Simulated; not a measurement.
# Charge state −1 of Te_O in Li2O (Fm-3m)

Wanted: the geometry of Te_O at charge −1 in Li2O (Fm-3m), and the states that it brings. We take a cell of 81 host atoms with 1 O taken out and 1 Te put in.

Main program and level: unnamed code; plane-wave PAW DFT, PBEsol and r2SCAN; relaxation and single points of a defect supercell at fixed charge in a uniform background.

Most raw output is cut from this account.

## 1. The structure

The cell holds 81 atoms: 54 Li, 26 O and 1 Te. Its edges and angles: a = 9.712 Å, b = 9.712 Å, c = 9.712 Å, α = 60.0°, β = 60.0°, γ = 60.0°. It derives from Li2O (space group Fm-3m). Nearest the centre at fractional (0.667, 0.333, 0.667): Te72 at 0.00 Å, Li62 at 1.98 Å, Li44 at 1.98 Å, Li58 at 1.98 Å, Li40 at 1.98 Å, Li31 at 1.98 Å, Li68 at 1.98 Å, Li34 at 1.98 Å. The cell carries charge −1.

Coordinates:

Known beforehand: the electronic dielectric constant, 2.94, and the static one, 7.44, from a response run on this crystal (DFPT, PBEsol) at that run's own cell.

The cell's shortest repeat is 9.7 Å.

The total moment is held at 1 μB.

## 2. Geometry, PBEsol

Random displacements of about 0.05 Å break the site symmetry at the start, so that the relaxation can reach a distorted minimum if there is one. Forces are taken at one point at (¼, ¼, ¼). The cell holds 1 electron more than the neutral one, with a uniform background that keeps it neutral on the whole. The electron count is odd, so at least one spin is unpaired; this run locks the moment at 1 μB.

The input, qm1_M1.relax/input.yaml:

```yaml
crystal:
  lattice:
    - [0.0, 2.28906309, 2.28906309]
    - [2.28906309, 0.0, 2.28906309]
    - [2.28906309, 2.28906309, 0.0]
  atoms:
    - { symbol: Li, position: [0.75, 0.75, 0.75] }
    - { symbol: Li, position: [0.25, 0.25, 0.25] }
    - { symbol: O, position: [0.0, 0.0, 0.0] }
  supercell: [3, 3, 3]
  defects: [{ substitution: { at: 71, symbol: Te } }]
total_charge: -1
basis:
  ecutwfc: 420
  xc_grid: 2
hamiltonian:
  xc: pbesol
  pseudopotentials: { kind: paw, paw: { folder: soft_1 }, xc_functional: pbe }
kpoints:
  mp_grid: { grid: [1, 1, 1], shift: [0.25, 0.25, 0.25] }
magnetization:
  spin_polarized: true
  initial_magnetization: 1
  spin_locking: { lock_magnetization: hard }
scf:
  occupations: { method: fixed }
  max_iter: 80
output:
  forces: true
  charged_corrections: { epsilon: 2.94, static_epsilon: 7.44 }
relax:
  f_tol: 0.02
  max_steps: 80
  random_displacement: { amplitude: 0.05, seed: 890 }
checkpoint:
  write: "../qm1_M1.relax.run"
  compress: false
  write_wavefunctions: true
  write_every: 100000
```

On the command line:

```
> dft run input.yaml --threads 4 --pin off --max-ram 7536MiB --backend cpu --events-out ev --progress --plain --runs-dir out
```

It took 3.3 min on 4 threads of Arm Neoverse V1, shared host; peak memory 2.1 GiB; 13 min of CPU time.

The steps of the relaxation:

| step | energy less that of the first step (eV) | largest force component (eV/Å) |
| --- | --- | --- |
| 1 | 0.0000 | 3.5455 |
| 2 | -5.3692 | 1.4355 |
| 3 | -7.0574 | 0.2208 |
| 4 | -7.0761 | 0.2244 |
| 5 | -7.1380 | 0.0763 |
| 6 | -7.1500 | 0.1126 |
| 7 | -7.1631 | 0.0847 |
| 8 | -7.1655 | 0.0687 |
| 9 | -7.1700 | 0.0261 |
| 10 | -7.1710 | 0.0189 |
| 11 | -7.1716 | 0.0098 |

The atoms that moved most (Å, from the sites as typed, ahead of the random displacement, the mean shift of all atoms taken out):

| atom | dx | dy | dz | length |
| --- | --- | --- | --- | --- |
| Li34 | 0.235 | 0.235 | -0.240 | 0.410 |
| Li71 | 0.212 | 0.212 | 0.232 | 0.379 |
| Li44 | 0.214 | -0.225 | -0.211 | 0.375 |
| Li62 | -0.224 | 0.214 | -0.211 | 0.375 |
| Li31 | -0.211 | -0.211 | -0.206 | 0.363 |
| Li58 | -0.212 | 0.201 | 0.209 | 0.359 |
| Li40 | 0.201 | -0.212 | 0.210 | 0.359 |
| Li68 | -0.195 | -0.195 | 0.205 | 0.343 |

The largest force component ends at 0.0098 eV/Å, within the tolerance of 0.02 eV/Å. The energy fell by 7.17 eV, counted from the randomly displaced start.

Neighbours of Te72 at the end:

| atom | distance (Å) |
| --- | --- |
| Li62 | 2.348 |
| Li44 | 2.348 |
| Li71 | 2.351 |
| Li40 | 2.352 |
| Li58 | 2.352 |
| Li68 | 2.356 |
| Li31 | 2.356 |
| Li34 | 2.363 |

## 3. Single point on the relaxed structure

The relaxed structure is kept and the sampling changed to a 2×2×2 shifted mesh. This run also reports how far each state near the gap is spread, and the spin density at the nuclei.

The sampling is now a 2×2×2 shifted mesh.

The input, qm1_M1.point/input.yaml:

```yaml
crystal:
  checkpoint: "../qm1_M1.relax.run"
  host: checkpoint
total_charge: -1
basis:
  ecutwfc: 420
  xc_grid: 2
hamiltonian:
  xc: pbesol
  pseudopotentials: { kind: paw, paw: { folder: soft_1 }, xc_functional: pbe }
kpoints:
  mp_grid: { grid: [2, 2, 2], shift: [0.5, 0.5, 0.5] }
magnetization:
  spin_polarized: true
  initial_magnetization: 1
  spin_locking: { lock_magnetization: hard }
scf:
  occupations: { method: fermi_dirac, width: 0.01 }
  max_iter: 80
output:
  forces: true
  eigenvalues: true
  charged_corrections:
    epsilon: 2.94
    static_epsilon: 7.44
    defect_position: [0.666667, 0.333333, 0.666667]
  eigenstates: { localisation: true }
  populations: true
  efg: {}
  band_densities: [{ bands: [v1, v1] }, { bands: [c1, c1] }]
  write_density: true
  write_potential: true
  volumetric_format: npy
checkpoint:
  read: "../qm1_M1.relax.run"
  write: "../qm1_M1.point.run"
  compress: false
  write_wavefunctions: false
  write_every: 100000
```

Elapsed: 2.9 min, on 4 threads; peak memory 3.5 GiB.

Under PBEsol at a 2×2×2 shifted mesh the largest force component on this structure is 0.28 eV/Å, so it isn't at rest in these settings.

States next to the filling edge at the first k-point, on the run's own zero (eigenstates.tsv). The participation number counts the atoms that a state is spread over, of 81; bands count from 0.

| spin | band | energy (eV) | occupation | participation | largest share on | share |
| --- | --- | --- | --- | --- | --- | --- |
| down | 161 | 3.138 | 1.00 | 22.8 | O66 | 0.08 |
| down | 162 | 3.205 | 1.00 | 26.0 | O36 | 0.06 |
| down | 163 | 3.205 | 1.00 | 27.0 | O81 | 0.06 |
| down | 164 | 4.552 | 1.00 | 6.5 | Te72 | 0.35 |
| down | 165 | 4.672 | 1.00 | 6.7 | Te72 | 0.34 |
| down | 166 | 4.679 | 1.00 | 6.8 | Te72 | 0.34 |
| down | 167 | 8.884 | 0.00 | 70.8 | Li68 | 0.03 |
| down | 168 | 8.910 | 0.00 | 68.7 | Li32 | 0.03 |
| down | 169 | 8.934 | 0.00 | 74.6 | Li40 | 0.02 |
| down | 170 | 9.187 | 0.00 | 72.4 | Li71 | 0.03 |
| down | 171 | 9.491 | 0.00 | 66.3 | Li34 | 0.04 |
| up | 162 | 3.204 | 1.00 | 27.1 | O18 | 0.06 |
| up | 163 | 3.205 | 1.00 | 26.0 | O36 | 0.06 |
| up | 164 | 4.543 | 1.00 | 6.6 | Te72 | 0.35 |
| up | 165 | 4.663 | 1.00 | 6.8 | Te72 | 0.34 |
| up | 166 | 4.673 | 1.00 | 6.8 | Te72 | 0.34 |
| up | 167 | 8.425 | 1.00 | 31.8 | Li34 | 0.10 |
| up | 168 | 8.785 | 0.00 | 66.1 | Li68 | 0.03 |
| up | 169 | 8.820 | 0.00 | 74.3 | Li44 | 0.02 |
| up | 170 | 9.032 | 0.00 | 69.6 | Li31 | 0.04 |
| up | 171 | 9.264 | 0.00 | 67.6 | Li34 | 0.04 |
| up | 172 | 9.431 | 0.00 | 71.2 | Li44 | 0.03 |

Under PBEsol at the first k-point of a 2×2×2 shifted mesh, the highest filled state is spin up, spread over 32 of 81 atoms, and the lowest empty one, 0.36 eV above it, is spin up, spread over 66 of 81 atoms.

Löwdin populations of the atoms near the centre, and their excess over far atoms of the same element, which can also hold differences between inequivalent host sites (the log counts sites from 0):

| atom | distance from the centre (Å) | electrons | excess |
| --- | --- | --- | --- |
| Te72 | 0.03 | 17.066 | - |
| Li68 | 2.32 | 2.314 | 0.026 |
| Li58 | 2.34 | 2.309 | 0.022 |
| Li31 | 2.34 | 2.312 | 0.024 |
| Li40 | 2.34 | 2.309 | 0.022 |
| Li62 | 2.36 | 2.310 | 0.022 |
| Li44 | 2.36 | 2.310 | 0.022 |
| Li71 | 2.36 | 2.312 | 0.024 |

The atoms' spheres hold 0.14 of the 1 μB, none over 0.02 μB.

Contact couplings A = (2/3) μ0 ge μB gN μN ρs / (2S h), for each element's most abundant magnetic isotope:

| atom | isotope | distance from the centre (Å) | contact spin density (e/Å³) | A (MHz) |
| --- | --- | --- | --- | --- |
| Te72 | 125Te | 0.03 | 0.259 | -54.7 |
| O39 | 17O | 3.34 | 0.353 | -31.7 |
| O57 | 17O | 3.34 | 0.353 | -31.7 |
| O66 | 17O | 3.34 | 0.352 | -31.6 |
| O60 | 17O | 5.58 | 0.321 | -28.8 |
| O42 | 17O | 5.58 | 0.321 | -28.8 |
| O33 | 17O | 5.58 | 0.320 | -28.7 |
| Li34 | 7Li | 2.40 | 0.111 | 28.5 |
| O27 | 17O | 5.60 | 0.249 | -22.3 |
| O69 | 17O | 3.32 | 0.152 | -13.7 |

Spin density in the ac plane at fractional y = 0.333, through the centre, with atoms of O and Te within 0.45 Å of it.

Ten even steps from '0' (-0.64 × 1e-2 e/Å³) to '9' (1.38 × 1e-2 e/Å³), each cell a mean:
```
222344420353333335501344322
233334443233333333322344433
333334444333333333333344443
333333444333333333333344443
333333333333333333333333333
333333323333333333333333332
233333322233333333333333322
123333321233333333333333332
112333322123333333333333333
222333332223333333332333333
333334433333333333322333333
333334443333333333333333333
333333333333333333333333333
333333322333333333333333333
233333210123333322333333322
223333334543333322223333322
122333335753333333222333332
222333333322333333322333333
333333333434433333333333333
333333334567654333333333333
333333333579975333333333333
333333332358986323333333332
233333234225775324323333322
123333201633455326402333321
```
Columns run along a (9.7 Å), rows up along c (9.7 Å). Atoms in or near the plane, at fractional coordinates: O at (0.00, 0.00), O at (0.01, 0.32), O at (0.01, 0.67), O at (0.32, 0.01), O at (0.33, 0.34), O at (0.32, 0.67), O at (0.67, 0.01), O at (0.67, 0.32), Te at (0.67, 0.67).

Valence density in the ac plane at fractional y = 0.333, through the centre, with atoms of O and Te within 0.45 Å of it. It is the smooth field of the valence electrons, not physical close to the nuclei.

Ten steps, logarithmic in the rise over the least value, from '_' (0 e/Å³) to '@' (15 e/Å³), each cell a mean:
```
####==::____..==**##**--..______::++####++::____..--**
++++==::______..--====--..________::======::______..--
..::::..__________..::..____________..::::..__________
____________________________........__________________
____________......________..::::::::::..________......
--......__..::----::..____..::--++++==::..______::--==
**==::____..--****++--..__..::==##%%%%++--..____::++**
%%##==..__..--**%%%%++::____::--##@@@@%%==::..__::==##
####++::____::==####**--..__..::++%%@@%%++--..__..--++
==++==::..____::==++++--..____..::==****++--..____..::
..::::..____..__..::::::..______..::------::..________
____________________________________..........________
____________......______________..________________..__
::..______..::====--..______..::----::..________..----
++==..____..--**##**==..____..--++**++--..______::==**
%%**==..____::++%%%%**--..____::++##%%**--______::++##
%%##++::____..--**##**==..____..==##%%##==..____..--**
++**==::..____..--====--..______::==++++==::______..--
::----::____..____..::::..____..__..::--::..________..
____..__________________________________..____________
____________......____________........__________......
::..__..__..--====::..______..::--==--::....__..::----
**==..____..==**##**--..____..::++##**++::____..--++##
%%**--..__..--**%%%%++::______::++##%%##==..____::++%%
```
Columns run along a (9.7 Å), rows up along c (9.7 Å). Atoms in or near the plane, at fractional coordinates: O at (0.00, 0.00), O at (0.01, 0.32), O at (0.01, 0.67), O at (0.32, 0.01), O at (0.33, 0.34), O at (0.32, 0.67), O at (0.67, 0.01), O at (0.67, 0.32), Te at (0.67, 0.67).

Electrostatic potential energy in the ac plane at fractional y = 0.333, through the centre, with atoms of O and Te within 0.45 Å of it. With pseudopotentials it is smooth inside the atoms' cores, unlike the true potential.

Values in eV, 13 rows by 16 columns, each cell a mean:
```
-22  -3   5   3  -1 -18  -5   6   3   5  -7 -19   2   4   4  -5
  6   6   5   0   2   5   6   7   6   5   7   7   6   4   0   4
  5  -1   2   6   5   5   3   5   4  -6  -4   4   4   4   5   6
-14   3   3   5 -16 -14   5   6   0 -21  -7 -14   1   6   7 -17
-31 -10   6   5 -10 -31 -10   7   5 -12  -5  -5 -14   6   7 -10
  2   4   5  -1   3   2   3   6   3   4  -6 -16  -8   5   4   4
  4   2   4   4   4   5   3   3   4   5   7   6   5   7   6   4
  1   3   2   6  -7  -6   3   1   5   3  -3   6   3   4   7  -3
-30  -3   6   6 -13 -32 -11   6   6  -4 -31 -20   5   4   6 -22
-14  -5   5   0   4  -4  -3   6   1   3  -5 -14   4   3   2   2
  5   4   6   2   2   5   4   4   3   1   6   5   5   5   1   4
  5   0   1   6   0   4   2  -1   5   5   0   4  -1   3   6   2
-23   3   5   5 -23 -27   0   4   5  -2 -30 -19   4   5   4 -27
```
Columns run along a (9.7 Å; values clipped at the 3rd and 97th percentile), rows up along c (9.7 Å). Atoms in or near the plane, at fractional coordinates: O at (0.00, 0.00), O at (0.01, 0.32), O at (0.01, 0.67), O at (0.32, 0.01), O at (0.33, 0.34), O at (0.32, 0.67), O at (0.67, 0.01), O at (0.67, 0.32), Te at (0.67, 0.67).

## 4. Single point, r2SCAN

r2SCAN on the same structure is run to see how far the result rests on the functional, though not on the errors that semilocal functionals share; the sampling changes too, to one point at (¼, ¼, ¼), so differences hold both changes. This run also reports how far each state near the gap is spread, and the spin density at the nuclei.

The sampling is now one point at (¼, ¼, ¼).

qm1_M1.r2scan/input.yaml, as its differences from qm1_M1.point/input.yaml of step 3:

```diff
@@ -5,9 +5,9 @@
 basis:
-  ecutwfc: 420
+  ecutwfc: 500
   xc_grid: 2
 hamiltonian:
-  xc: pbesol
-  pseudopotentials: { kind: paw, paw: { folder: soft_1 }, xc_functional: pbe }
+  xc: r2scan
+  pseudopotentials: { kind: paw, paw: { folder: soft_1 } }
 kpoints:
-  mp_grid: { grid: [2, 2, 2], shift: [0.5, 0.5, 0.5] }
+  mp_grid: { grid: [1, 1, 1], shift: [0.25, 0.25, 0.25] }
 magnetization:
@@ -34,4 +34,3 @@
 checkpoint:
-  read: "../qm1_M1.relax.run"
-  write: "../qm1_M1.point.run"
+  write: "../qm1_M1.r2scan.run"
   compress: false
```

Elapsed: 95 s, on 4 threads; peak memory 2.6 GiB; 6.2 min of CPU time.

Under r2SCAN at one point at (¼, ¼, ¼) the largest force component on this structure is 0.39 eV/Å, so it isn't at rest in these settings.

Under r2SCAN at one point at (¼, ¼, ¼), the highest filled state is spin up, spread over 26 of 81 atoms, and the lowest empty one, 0.49 eV above it, is spin up, spread over 65 of 81 atoms.

The atoms' spheres hold 0.25 of the 1 μB, none over 0.03 μB.

Isotropic hyperfine couplings from the contact spin densities (Fermi contact term with core polarisation, no dipolar part), the largest:

| atom | isotope | distance from the centre (Å) | contact spin density (e/Å³) | A (MHz) |
| --- | --- | --- | --- | --- |
| O60 | 17O | 5.58 | 0.697 | -62.6 |
| O42 | 17O | 5.58 | 0.696 | -62.6 |
| O33 | 17O | 5.58 | 0.688 | -61.8 |
| O39 | 17O | 3.34 | 0.656 | -58.9 |
| O57 | 17O | 3.34 | 0.656 | -58.9 |

[end of part 1 of 2]

[Logs are printed without paths, hosts, clocks, repeated set-up lines and the standing remarks that a program may print on its own settings, such as how far it seeks lower states.]

[Hosts, paths, dates, database ids (printed as entryN), source tags and the programs' standing remarks are cut or masked in the printed files.]

[A defect's name tells the site on which it was built; relaxed atoms can leave that site.]

[For some hosts the program warned that the k-mesh of the response run may be too coarse for force constants and the static dielectric constant; such warnings are not shown here.]
